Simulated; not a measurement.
## CuAgO2: which magnetic order is lowest

Does CuAgO2 prefer parallel or opposed moments?

Calculated with an electronic-structure code; LDA with U = 6 eV on Cu d; plane-wave spin-polarised DFT, collinear, default PAW files, self-consistent single point.

### Step 1. Set-up

Symmetry: R-3m, No. 166, trigonal system. The conventional cell has a = 3.039 Å, b = 3.039 Å, c = 18.590 Å, α = 90.00°, β = 90.00°, γ = 120.00°. Nearest to Cu lie 6 O at 2.04 Å. Nearest to Ag lie 2 O at 2.07 Å. O has 3 Cu at 2.04 Å and 1 Ag at 2.07 Å nearest. Farther neighbours and most contacts between anions are not listed.

### Step 2. Order 1, typed as ferro +

The density is converged from the given moments; the state reached depends on that start.

All moments start parallel, the simplest order.

Contents of input.yaml:

```yaml
crystal:
  lattice:
    - [1.5195505, 0.8773128902, 6.1966666667]
    - [-1.5195505, 0.8773128902, 6.1966666667]
    - [0.0, -1.7546257804, 6.1966666667]
  atoms:
    - { symbol: Cu, position: [0.5, 0.5, 0.5], spin: 1.0 }
    - { symbol: Ag, position: [0.0, 0.0, 0.0] }
    - { symbol: O, position: [0.1112, 0.1112, 0.1112] }
    - { symbol: O, position: [0.8888, 0.8888, 0.8888] }
magnetization:
  spin_polarized: true
kpoints:
  mp_grid: { grid: [12, 12, 12] }
hamiltonian:
  xc: lda
  hubbard: { sites: [{ species: Cu, l: d, u_eff: 6.0 }] }
scf:
  occupations: { method: fermi_dirac, width: 0.05 }
checkpoint:
  write: ground.run
  compress: false
  write_wavefunctions: false
  write_every: 100000
```

Started as:

```console
$ dft run input.yaml --threads 2 --pin off --max-ram 5120MiB --backend cpu --events-out ev --progress --plain --runs-dir out
```

Numbers of over 12 decimals in the logs are rounded to 6 here.

Output:

```text
basis.fft_grid_basis auto: the FFT boxes are laid along the combinations [[1, 0, -1], [0, 1, -1], [0, 0, 1]] of the cell's own vectors, 3.039, 3.039 and 6.440 Å long. The dense box has 24×24×45 points. Along the cell's own vectors, as sized, it would have 45×45×45, 3.52 times as many. Of the 12 symmetry operations that the crystal satisfies within crystal.symmetry.tolerance (time reversal apart; of a slab, those that [...]
Cu: projections on atomic orbitals take those of the free atom [Ne] 3s2 3p6 3d10 4s1, of charge +0.00 (hamiltonian.pseudopotentials.projection_atoms); the dataset's partial waves leave at most 2.0e-6 of an orbital's norm unspanned inside its sphere
Ag: projections on atomic orbitals take those of the free atom [Ar 3d10] 4s2 4p6 4d10 5s1, of charge +0.00 (hamiltonian.pseudopotentials.projection_atoms); the dataset's partial waves leave at most 1.2e-5 of an orbital's norm unspanned inside its sphere
O: projections on atomic orbitals take those of the free atom [He] 2s2 2p4, of charge +0.00 (hamiltonian.pseudopotentials.projection_atoms); the dataset's partial waves leave at most 1.9e-8 of an orbital's norm unspanned inside its sphere
Engine: dft, aarch64-unknown-linux-gnu
Pseudopotentials: kind: paw
Pseudopotential: Cu, paw, valence charge 19, recommended cutoff 420 eV (normal), Cu.paw
Pseudopotential: Ag, paw, valence charge 19, recommended cutoff 420 eV (normal), Ag.paw
Pseudopotential: O, paw, valence charge 6, recommended cutoff 420 eV (normal), O.paw
Functional definition: SPW92
  exchange = slater_x
  correlation = pw_c
Crystal: 4 atoms, lattice volume = 49.565 Å³
Basis set: ecut = 420 eV, 951 PW (Γ), FFT grids on a1−a3, a2−a3, a3
Bands: 31, of which v1, the nominal top of the filled ones, is band 25 counted from 1 (24 counted from 0)
Symmetry: 12 space group operations
Space group: R-3m (ITA 166), of the structure as read, at distance tolerance 3.7e-5 Å
Magnetic group: BNS 166.97 (UNI 1327), of the structure as read, at distance tolerance 3.7e-5 Å
k-points: 189 of 1728
Non-local potential: Cu, projectors of the file, l = 0: 3, l = 1: 2, l = 2: 3, l = 3: 1
Non-local potential: Ag, projectors of the file, l = 0: 3, l = 1: 2, l = 2: 2, l = 3: 1
Non-local potential: O, projectors of the file, l = 0: 2, l = 1: 2, l = 2: 1
PAW form: soft (Blöchl's): semilocal exchange-correlation on the pseudo side does not see the compensation charge
PAW frozen core: Cu, regenerated for the run's functional, and the local potential with it (the file was generated under x = pbe(κ = 0.804, μ = 0.219515), c = pbe(β = 0.066725))
PAW frozen core: Ag, regenerated for the run's functional, and the local potential with it (the file was generated under x = pbe(κ = 0.804, μ = 0.219515), c = pbe(β = 0.066725))
PAW frozen core: O, regenerated for the run's functional, and the local potential with it (the file was generated under x = pbe(κ = 0.804, μ = 0.219515), c = pbe(β = 0.066725))
PAW one-centre angular grid: Cu, 590 points (default); XC on 64 Gauss nodes
PAW one-centre angular grid: Ag, 590 points (default); XC on 64 Gauss nodes
PAW one-centre angular grid: O, 110 points (default); XC on 64 Gauss nodes
Initial density: superposition of atomic densities (chi_scale 0.1, normalization cell, long waves kept (reshape's long-wave potential 0.64 eV rms))
Starting moments: Σ|m| = 1 μB on 1 of 4 sites
Initial wavefunctions: pseudopotential atomic-orbital guess
Functional: x = slater, c = lda
SCF iter   1: F=—  HF=-15119.735467 eV  |F-HF|=—  |Δ(HF+E_count)|=         —  Δρ=7.27e-2 (↑7.27e-2 ↓5.82e-2)  dr2=7.85e0  dr2_m=7.51e-1  M=0.628 μB ∫|m|=0.641 μB  β_m=0.30  ethr=3.10e-3  ⟨swp⟩=5.5  Hψ=42519  notcnv=0
preconditioner: auto → Kerker (q_TF=auto, 2.732 Å⁻¹)  [metal: Δε(μ)=0.001 eV  Ē_g=12.288 eV  σ=0.050 eV  W_gap=0.01  n_scr=16 (ndim 8)  ℏωp=30.8 eV  f_vac=0.011  D(μ)=2.47/eV (n_scr^D=28)]
spin=Collinear: Kerker preconditioning applied to the charge; magnetization (m = ρ↑ − ρ↓) channel mixes plain (no charge-response kernel on spin).
SCF iter   2: F=—  HF=-15119.089819 eV  |F-HF|=—  |Δ(HF+E_count)|=   6.46e-1  Δρ=4.07e-2 (↑4.07e-2 ↓2.99e-2)  dr2=3.14e0  dr2_m=2.59e-1  M=0.837 μB ∫|m|=0.843 μB  β_m=0.30  ethr=3.10e-3  ⟨swp⟩=3.0  Hψ=22938  notcnv=0  defer=317
SCF iter   3: F=—  HF=-15118.934908 eV  |F-HF|=—  |Δ(HF+E_count)|=   1.55e-1  Δρ=2.29e-2 (↑2.29e-2 ↓1.51e-2)  dr2=8.56e-1  dr2_m=1.13e-1  M=1.038 μB ∫|m|=1.044 μB  β_m=0.30  ethr=3.10e-3  ⟨swp⟩=2.5  Hψ=18465  notcnv=0  defer=362
SCF iter   4: F=—  HF=-15118.830340 eV  |F-HF|=—  |Δ(HF+E_count)|=   1.05e-1  Δρ=1.64e-2 (↑1.64e-2 ↓1.09e-2)  dr2=4.07e-1  dr2_m=6.64e-2  M=1.179 μB ∫|m|=1.187 μB  β_m=0.30  ethr=1.71e-3  ⟨swp⟩=2.1  Hψ=15573  notcnv=0  defer=378
SCF iter   5: F=—  HF=-15118.755771 eV  |F-HF|=—  |Δ(HF+E_count)|=   7.46e-2  Δρ=2.84e-2 (↑1.13e-2 ↓2.84e-2)  dr2=3.27e-1  dr2_m=8.62e-2  M=1.088 μB ∫|m|=1.103 μB  β_m=0.30  ethr=8.14e-4  ⟨swp⟩=2.8  Hψ=17765  notcnv=0  defer=378
SCF iter   6: F=—  HF=-15118.791817 eV  |F-HF|=—  |Δ(HF+E_count)|=   3.60e-2  Δρ=1.66e-2 (↑1.06e-2 ↓1.66e-2)  dr2=1.05e-1  dr2_m=4.12e-2  M=1.191 μB ∫|m|=1.206 μB  β_m=1.00  ethr=6.53e-4  ⟨swp⟩=1.8  Hψ=14230  notcnv=0  defer=378
SCF iter   7: F=—  HF=-15118.826966 eV  |F-HF|=—  |Δ(HF+E_count)|=   3.51e-2  Δρ=8.48e-3 (↑8.48e-3 ↓5.37e-3)  dr2=6.58e-3  dr2_m=2.06e-2  M=1.361 μB ∫|m|=1.385 μB  β_m=1.00  ethr=2.11e-4  ⟨swp⟩=2.0  Hψ=18929  notcnv=0  defer=378
SCF iter   8: F=—  HF=-15118.838976 eV  |F-HF|=—  |Δ(HF+E_count)|=   1.20e-2  Δρ=5.69e-3 (↑4.30e-3 ↓5.69e-3)  dr2=4.73e-3  dr2_m=9.95e-3  M=1.474 μB ∫|m|=1.501 μB  β_m=1.00  ethr=1.32e-5  ⟨swp⟩=2.1  Hψ=18861  notcnv=0  defer=378
SCF iter   9: F=—  HF=-15118.851269 eV  |F-HF|=—  |Δ(HF+E_count)|=   1.23e-2  Δρ=4.67e-3 (↑2.44e-3 ↓4.67e-3)  dr2=3.99e-3  dr2_m=4.93e-3  M=1.548 μB ∫|m|=1.579 μB  β_m=1.00  ethr=9.46e-6  ⟨swp⟩=2.0  Hψ=21166  notcnv=0  defer=378
SCF iter  10: F=—  HF=-15118.862320 eV  |F-HF|=—  |Δ(HF+E_count)|=   1.11e-2  Δρ=6.45e-3 (↑2.42e-3 ↓6.45e-3)  dr2=2.07e-2  dr2_m=5.17e-3  M=1.616 μB ∫|m|=1.649 μB  β_m=1.00  ethr=7.98e-6  ⟨swp⟩=2.0  Hψ=16111  notcnv=0  defer=378
[...]
spin-set hold released at iteration 12 (site moments contracting): the magnetisation degrees of freedom join the quasi-Newton model from the next iteration; the mixer history was flushed
[...]
SCF iter  14: F=—  HF=-15118.889487 eV  |F-HF|=—  |Δ(HF+E_count)|=   6.81e-3  Δρ=6.36e-3 (↑1.71e-3 ↓6.36e-3)  dr2=2.33e-2  dr2_m=4.35e-3  M=1.735 μB ∫|m|=1.775 μB  β_m=0.12  ethr=7.28e-6  ⟨swp⟩=2.0  Hψ=21000  notcnv=0  defer=378  recentre
SCF iter  15: F=—  HF=-15118.886720 eV  |F-HF|=—  |Δ(HF+E_count)|=   2.77e-3  Δρ=1.34e-3 (↑1.34e-3 ↓1.19e-3)  dr2=1.06e-3  dr2_m=5.34e-4  M=1.710 μB ∫|m|=1.750 μB  β_m=0.38  ethr=7.28e-6  ⟨swp⟩=2.0  Hψ=20888  notcnv=0  defer=378
SCF iter  16: F=—  HF=-15118.889063 eV  |F-HF|=—  |Δ(HF+E_count)|=   2.34e-3  Δρ=8.88e-4 (↑3.24e-4 ↓8.88e-4)  dr2=2.19e-4  dr2_m=1.12e-4  M=1.749 μB ∫|m|=1.795 μB  β_m=0.69  ethr=2.12e-6  ⟨swp⟩=2.0  Hψ=21863  notcnv=0  defer=378
SCF iter  17: F=—  HF=-15118.889144 eV  |F-HF|=—  |Δ(HF+E_count)|=   8.11e-5  Δρ=7.86e-4 (↑2.04e-4 ↓7.86e-4)  dr2=2.01e-4  dr2_m=6.89e-5  M=1.747 μB ∫|m|=1.793 μB  β_m=0.85  ethr=4.38e-7  ⟨swp⟩=1.0  Hψ=12565  notcnv=0  defer=378
SCF iter  18: F=—  HF=-15118.889137 eV  |F-HF|=—  |Δ(HF+E_count)|=   6.38e-6  Δρ=1.51e-4 (↑9.95e-5 ↓1.51e-4)  dr2=7.98e-6  dr2_m=5.35e-6  M=1.748 μB ∫|m|=1.795 μB  β_m=0.92  ethr=4.02e-7  ⟨swp⟩=2.0  Hψ=16648  notcnv=0  defer=378
SCF iter  19: F=—  HF=-15118.889138 eV  |F-HF|=—  |Δ(HF+E_count)|=   7.83e-7  Δρ=1.25e-4 (↑2.64e-5 ↓1.25e-4)  dr2=9.68e-6  dr2_m=1.27e-6  M=1.749 μB ∫|m|=1.796 μB  β_m=0.91  ethr=1.60e-8  ⟨swp⟩=2.2  Hψ=17109  notcnv=0  defer=378
SCF iter  20: F=—  HF=-15118.889138 eV  |F-HF|=—  |Δ(HF+E_count)|=   3.53e-7  Δρ=6.89e-5 (↑1.80e-5 ↓6.89e-5)  dr2=3.82e-6  dr2_m=3.55e-7  M=1.749 μB ∫|m|=1.797 μB  β_m=0.94  ethr=1.60e-8  ⟨swp⟩=1.0  Hψ=11379  notcnv=0  defer=378
iter 21 met the thresholds in force, and the SCF goes on: an eigenvalue changes by 1.92 meV, over its tolerance of 0.50 meV (output.eigenvalues, Limitations)
SCF iter  21: F=-15118.889137 eV  HF=-15118.889138 eV  |F-HF|=9.46e-8  |Δ(HF+E_count)|=   3.97e-7  Δρ=7.81e-6 (↑4.32e-6 ↓7.81e-6)  dr2=9.02e-8  dr2_m=4.92e-9  M=1.749 μB ∫|m|=1.796 μB  β_m=0.93  ethr=2.00e-10  ⟨swp⟩=2.0  Hψ=28032  notcnv=0
SCF iter  22: F=-15118.889138 eV  HF=-15118.889138 eV  |F-HF|=1.58e-8  |Δ(HF+E_count)|=   9.82e-9  Δρ=5.66e-6 (↑2.58e-6 ↓5.66e-6)  dr2=1.86e-8  dr2_m=3.14e-9  M=1.749 μB ∫|m|=1.796 μB  ethr=1.80e-10  ⟨swp⟩=1.0  Hψ=26518  notcnv=0
SCF 1 converged in 22 iterations: F = -15118.889138 eV  dr2 = 1.86e-8
  greatest PAW one-centre occupation: 1.002 electrons in one spin orbital (limit 2), on the Ag atom at site 1 (counted from 0), in its partial waves of l = 0
SCF converged after 22 iterations
an eigenvalue changed by more than its tolerance at an iteration that met the thresholds in force, so the SCF went on 1 time: the last check found none over its tolerance
Magnetization: 1.7492 μB (25.8746 up, 24.1254 down)
Absolute magnetization: 1.7937 μB (∫|ρ↑−ρ↓|, with the PAW one-centre terms)
Spin contamination: 0.0185 ħ² per cell (⟨S²⟩ above its minimum at these occupations)
Per-site moments (μB) at R_I (Å): [(0.716263, 0.839509), (0.063793, 0.852723), (0.446214, 0.839509), (0.446214, 0.839509)]
Free energy (F): -15118.889138 eV
Harris-Foulkes:  -15118.889138 eV  (|F-HF|=1.58e-8)
Internal energy: -15118.876142 eV  (E = F + TS)
E sigma→0 (E₀):  -15118.882640 eV
Entropy (-TS):   -0.012996 eV (-3.249 meV/atom)
Fermi energy:    10.130085 eV
--- Per-component energies (eV) ---
  E_band       = -816.924539
  E_kinetic    = 1163.839842
  E_local      = -8164.772572  (includes V_loc(G=0)·N_el)
  E_nonlocal   = 578.666131
  E_hartree    = 3544.344021
  E_xc         = -413.234838
  E_vxc        = -530.659283  (∫ρ·V_xc dr)
  E_hubbard    = 1.463133  (on-site DFT+U / exact-exchange correction)
  E_vhub       = -24.959733  (the Hubbard potential's part of the band-sum identity)
  E_paw        = -5651.578686  (= ΣΔE_a)
  E_vpaw       = -927.740602  (= ΣTr[D̂ρ^β])
  E_aug_tail   = 0.005309  (compensation charges beyond the density's cutoff)
  E_ewald      = -6178.976792
  E_core_change = 1.368311  (= ΣΔE_core)
  E_smearing   = -0.012996  (= −TS)
  E_closure    = 0.000000  (closes the sum)
  Σ components = -15118.889138   (vs F -15118.889138, Δ=0.00e0)
Occupation matrices written to <dir>
```

The job ended after 25 s (2 threads of Arm Neoverse V2, shared host; peak memory 0.73 GiB).

Reading the cycles: dr2 is the Hartree energy of the density residual (eV), the measure of convergence; HF is the Harris–Foulkes estimate of the energy, which meets the free energy F at convergence.

Site moment by atom:

| atom | site moment (μB) |
| --- | --- |
| Cu1 | 0.716 |
| Ag2 | 0.064 |
| O3 | 0.446 |
| O4 | 0.446 |

The run ends ferromagnetic, with moments up to 0.716 μB.

### Step 3. Order 2, typed as antiferro q=(0,1/2,1/2) +−

Wavevectors q are in fractions of the reciprocal vectors of the first cell as typed.

Opposed moments come next; the k mesh has the same density, so that energies compare.

The shells start from the occupation matrices of the lowest run so far, in the hope that the orders share one orbital state.

The cell is doubled to 8 atoms to hold this order.

Contents of input.yaml:

```yaml
crystal:
  lattice:
    - [1.5195505, 0.8773128902, 6.1966666667]
    - [-3.039101, 1.7546257804, 12.3933333334]
    - [-1.5195505, -0.8773128902, 12.3933333334]
  atoms:
    - { symbol: Cu, position: [0.5, 0.0, 0.5], spin: 1.0 }
    - { symbol: Cu, position: [0.5, 0.5, 0.5], spin: -1.0 }
    - { symbol: Ag, position: [0.0, 0.0, 0.0] }
    - { symbol: Ag, position: [0.0, 0.5, 0.0] }
    - { symbol: O, position: [0.1112, 0.0, 0.1112] }
    - { symbol: O, position: [0.1112, 0.5, 0.1112] }
    - { symbol: O, position: [0.8888, 0.0, 0.8888] }
    - { symbol: O, position: [0.8888, 0.5, 0.8888] }
magnetization:
  spin_polarized: true
kpoints:
  mp_grid: { grid: [12, 6, 12] }
hamiltonian:
  xc: lda
  hubbard:
    occupation_matrices:
      a0_more:
        matrix:
          - [0.9971, 0.0, 0.0, 0.0, 0.0]
          - [0.0, 0.993, 0.0, 0.0, -0.0046]
          - [0.0, 0.0, 0.993, -0.0046, 0.0]
          - [0.0, 0.0, -0.0046, 0.993, 0.0]
          - [0.0, -0.0046, 0.0, 0.0, 0.993]
      a0_less:
        matrix:
          - [0.9946, 0.0, 0.0, 0.0, 0.0]
          - [0.0, 0.7932, 0.0, 0.0, -0.157]
          - [0.0, 0.0, 0.7932, -0.157, 0.0]
          - [0.0, 0.0, -0.157, 0.8725, 0.0]
          - [0.0, -0.157, 0.0, 0.0, 0.8725]
    sites:
      - { site: 0, l: d, u_eff: 6.0, starting_ns: [{ spin: up, occupation_matrix: a0_more }, { spin: down, occupation_matrix: a0_less }] }
      - { site: 1, l: d, u_eff: 6.0, starting_ns: [{ spin: up, occupation_matrix: a0_less }, { spin: down, occupation_matrix: a0_more }] }
scf:
  occupations: { method: fermi_dirac, width: 0.05 }
  lower_state_search: "off"
checkpoint:
  write: ground.run
  compress: false
  write_wavefunctions: false
  write_every: 100000
```

Output:

```text
[...]
Crystal: 8 atoms, lattice volume = 99.131 Å³
Basis set: ecut = 420 eV, 1925 PW (Γ), FFT grids on a1, a2−a3, −2a1+a3
Bands: 62, of which v1, the nominal top of the filled ones, is band 50 counted from 1 (49 counted from 0)
Symmetry: 4 space group operations
[...]
k-points: 260 of 864
[...]
Starting moments: Σ|m| = 2 μB on 2 of 8 sites
Starting magnetic order: antiferromagnet; a translation exchanges its spin sublattices: spin-degenerate at every k-point
[...]
SCF iter   1: F=—  HF=-30240.308928 eV  |F-HF|=—  |Δ(HF+E_count)|=         —  Δρ=6.12e-2 (↑6.12e-2 ↓6.12e-2)  dr2=1.90e1  dr2_m=1.58e-1  M=0.000 μB ∫|m|=2.276 μB  β_m=0.30  ethr=3.10e-3  ⟨swp⟩=5.5  Hψ=52772  notcnv=0  defer=51
[...]
SCF iter  23: F=-30237.664261 eV  HF=-30237.664261 eV  |F-HF|=1.55e-8  |Δ(HF+E_count)|=   5.17e-8  Δρ=2.92e-6 (↑2.92e-6 ↓2.92e-6)  dr2=1.80e-8  dr2_m=4.41e-9  M=0.000 μB ∫|m|=2.389 μB  ethr=8.14e-11  ⟨swp⟩=1.0  Hψ=45287  notcnv=0
SCF 1 converged in 23 iterations: F = -30237.664261 eV  dr2 = 1.80e-8
[...]
SCF converged after 23 iterations
Magnetization: 0.0000 μB (50.0000 up, 50.0000 down)
Absolute magnetization: 2.4178 μB (∫|ρ↑−ρ↓|, with the PAW one-centre terms)
[...]
Per-site moments (μB) at R_I (Å): [(0.667158, 0.839509), (-0.667158, 0.839509), (-0.021826, 0.852723), (0.021826, 0.852723), (-0.151799, 0.839509), (0.151799, 0.839509), (-0.151799, 0.839509), (0.151799, 0.839509)]
Free energy (F): -30237.664261 eV
[...]
Internal energy: -30237.629319 eV  (E = F + TS)
E sigma→0 (E₀):  -30237.646790 eV
Entropy (-TS):   -0.034942 eV (-4.368 meV/atom)
Fermi energy:    10.252646 eV
[...]
--- Specified on-site occupations, and those of the state reported ---
  electrons in the specified blocks: 18.5902 specified, 18.5878 found
  site 1 (l=d) ↑: largest change of an orbital's occupation 0.0333; electrons 4.3260 specified, 4.3462 found; spectral distance 0.0380
  site 0 (l=d) ↓: largest change of an orbital's occupation 0.0333; electrons 4.3260 specified, 4.3462 found; spectral distance 0.0380
[...]
Occupation matrices written to <dir>
```

Elapsed: 84 s, on 2 threads; peak memory 2.2 GiB.

Site moment by atom:

| atom | site moment (μB) |
| --- | --- |
| Cu1 | 0.667 |
| Cu2 | -0.667 |
| Ag3 | -0.022 |
| Ag4 | 0.022 |
| O5 | -0.152 |
| O6 | 0.152 |
| O7 | -0.152 |
| O8 | 0.152 |

The run ends antiferromagnetic, with moments up to 0.667 μB, 14.3 meV an atom above the first run in free energy.

### Step 4. Run 3 (antiferro q=(0,0,1/2) +−)

The density is converged from the given moments; the state reached depends on that start.

The shells start from the occupation matrices of the lowest run so far, in the hope that the orders share one orbital state.

The cell is doubled to 8 atoms to hold this order.

This run holds the same structure in another cell (b 12.881 → 6.440 Å, c 12.517 → 12.881 Å, α 13.6 → 27.3°, β 23.9 → 27.3°).

input.yaml, the sections that differ from step 3:

```yaml
crystal:
  lattice:
    - [1.5195505, 0.8773128902, 6.1966666667]
    - [-1.5195505, 0.8773128902, 6.1966666667]
    - [0.0, -3.5092515608, 12.3933333334]
  atoms:
    - { symbol: Cu, position: [0.5, 0.5, 0.25], spin: 1.0 }
    - { symbol: Cu, position: [0.5, 0.5, 0.75], spin: -1.0 }
    - { symbol: Ag, position: [0.0, 0.0, 0.0] }
    - { symbol: Ag, position: [0.0, 0.0, 0.5] }
    - { symbol: O, position: [0.1112, 0.1112, 0.0556] }
    - { symbol: O, position: [0.1112, 0.1112, 0.5556] }
    - { symbol: O, position: [0.8888, 0.8888, 0.4444] }
    - { symbol: O, position: [0.8888, 0.8888, 0.9444] }
kpoints:
  mp_grid: { grid: [12, 12, 6] }
# magnetization, hamiltonian, scf, checkpoint: as in step 3
```

Output:

```text
[...]
Crystal: 8 atoms, lattice volume = 99.131 Å³
Basis set: ecut = 420 eV, 1917 PW (Γ), FFT grids on a1−a2, a2, −a1−a2+a3
Bands: 62, of which v1, the nominal top of the filled ones, is band 50 counted from 1 (49 counted from 0)
Symmetry: 4 space group operations
[...]
k-points: 242 of 864
[...]
Starting moments: Σ|m| = 2 μB on 2 of 8 sites
[...]
Free energy (F): -30237.683872 eV
[...]
Internal energy: -30237.655095 eV  (E = F + TS)
E sigma→0 (E₀):  -30237.669483 eV
Entropy (-TS):   -0.028776 eV (-3.597 meV/atom)
Fermi energy:    10.203596 eV
[...]
--- Specified on-site occupations, and those of the state reported ---
  electrons in the specified blocks: 18.5902 specified, 18.5847 found
[...]
Occupation matrices written to <dir>
[key lines of the parts left out:]
SCF converged after 26 iterations
Magnetization: 0.0000 μB (50.0000 up, 50.0000 down)
```

Run time: 91 s. Hardware: 2 threads; peak memory 2 GiB; 3 min of CPU time.

Site moment by atom:

| atom | site moment (μB) |
| --- | --- |
| Cu1 | 0.678 |
| Cu2 | -0.678 |
| Ag3 | 0.000 |
| Ag4 | 0.000 |
| O5 | 0.152 |
| O6 | -0.152 |
| O7 | 0.152 |
| O8 | -0.152 |

The run ends antiferromagnetic, with moments up to 0.678 μB, 11.8 meV an atom above the first run in free energy.

[end of part 1 of 2]

[Logs and program files are shortened in this print: banners, set-up blocks, solver, clock and traceback lines can be left out without a mark of their own.]

[Logs are printed without paths, hosts, clocks, repeated set-up lines and the standing remarks that a program may print on its own settings, such as how far it seeks lower states.]

[Hosts, paths, dates, database ids (printed as entryN), source tags and the programs' standing remarks are cut or masked in the printed files.]

[Where a cell is said to come from a database of computed structures, the database is the Materials Project.]
